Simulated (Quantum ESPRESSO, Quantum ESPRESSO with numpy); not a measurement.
## TlCl: Seebeck coefficient, 900 K against p-type doping, fitted and tested on a withheld row

System: TlCl, 1 Tl and 1 Cl in the cell, space group Fm-3m. Cell as run: a = 4.380, b = 4.380, c = 4.380 Å, angles 60.0, 60.0, 60.0°, 2 atoms. From the study “TlCl: band edges, effective masses and transport”.

Method: DFT LDA, scalar-relativistic, plane waves, PseudoDojo norm-conserving pseudopotentials (Quantum ESPRESSO 7.5). Settings shared by all rows: cutoff 62 Ry. Semilocal functionals usually give gaps that are too small, and light masses that are too light along with them. Spin–orbit coupling is left out, which can shift and split bands of the heavier elements.

Mean of the diagonal.

Results; the value marked ? is withheld:

```tsv
p-type doping (cm⁻³)	Seebeck coefficient, 900 K (μV/K)
1.000e17	835.2
1.000e18	637.7
3.000e18	543.2
1.000e19	440.0
3.000e19	347.1
1.000e20	?
3.000e20	169.7
1.000e21	105.7
```

Fit the rows given and predict the Seebeck coefficient, 900 K at p-type doping = 1.000e20 cm⁻³.

**Law.** For a non-degenerate semiconductor the Seebeck coefficient moves by (k/e) ln 10 = 198 μV/K for each decade of carriers, a straight line in log10 n. Only rows with |S| over 200 μV/K (a picked bound, near the onset of degeneracy) and past any maximum of |S| are used. In symbols, S = c0 + c1 log10 n, with Seebeck coefficient, 900 K in μV/K.

**Fit.** Least squares on 5 rows: the means are 18.3908 for log10 n and 560.64 for the value; the sums about the means are Sxx = 3.64543 and Sxy = -718.917. So c1 = Sxy/Sxx = -197.21 and c0 = 560.64 − c1 × 18.3908 = 4187.5.

```tsv
p-type doping (cm⁻³)	log10 n	computed	fit	computed − fit
1.000e17	17	835.2	834.93	0.27
1.000e18	18	637.7	637.72	-0.02
3.000e18	18.477	543.2	543.65	-0.45
1.000e19	19	440.0	440.51	-0.51
3.000e19	19.477	347.1	346.44	0.66
```

The slope is -197 μV/K a decade, 99 % of the non-degenerate 198.

**Prediction.** At p-type doping = 1.000e20 cm⁻³, log10 n = 20, so the law predicts 243.30 μV/K. The computed value is 249.2 μV/K, 5.90 above the prediction (2.4 % of it). The row lies beyond the fitted rows, so this is an extrapolation. The miss is 13 times the rms residual of the fit, 0.44.

Wall times in the study that this comes from, which may hold more runs than are used here (Quantum ESPRESSO's pw.x, LDA, TlCl, 2 atoms, cutoff 62 Ry), all on 4 MPI ranks of Arm Neoverse V2, shared host:

| run | k-mesh | dense mesh | runs | wall time |
| --- | --- | --- | --- | --- |
| SCF | 6×6×6 | – | 2 | 3.4 to 4.1 s each |
| cell relaxation | 6×6×6 | – | 1 | 25 s |
| states at fixed density | 18×18×18 | 18×18×18 | 1 | 31 s |
| bands at fixed density | – | – | 2 | 9.1 to 18 s each |

Each time is that of one step. Some steps read the files of earlier runs, which need not all be listed here.

[Launcher and loader lines and one remark on files are left out of these logs.]

[Logs are printed without paths, hosts, clocks, repeated set-up lines and the standing remarks that a program may print on its own settings, such as how far it seeks lower states.]

[Hosts, paths, dates, database ids (printed as entryN), source tags and the programs' standing remarks are cut or masked in the printed files.]
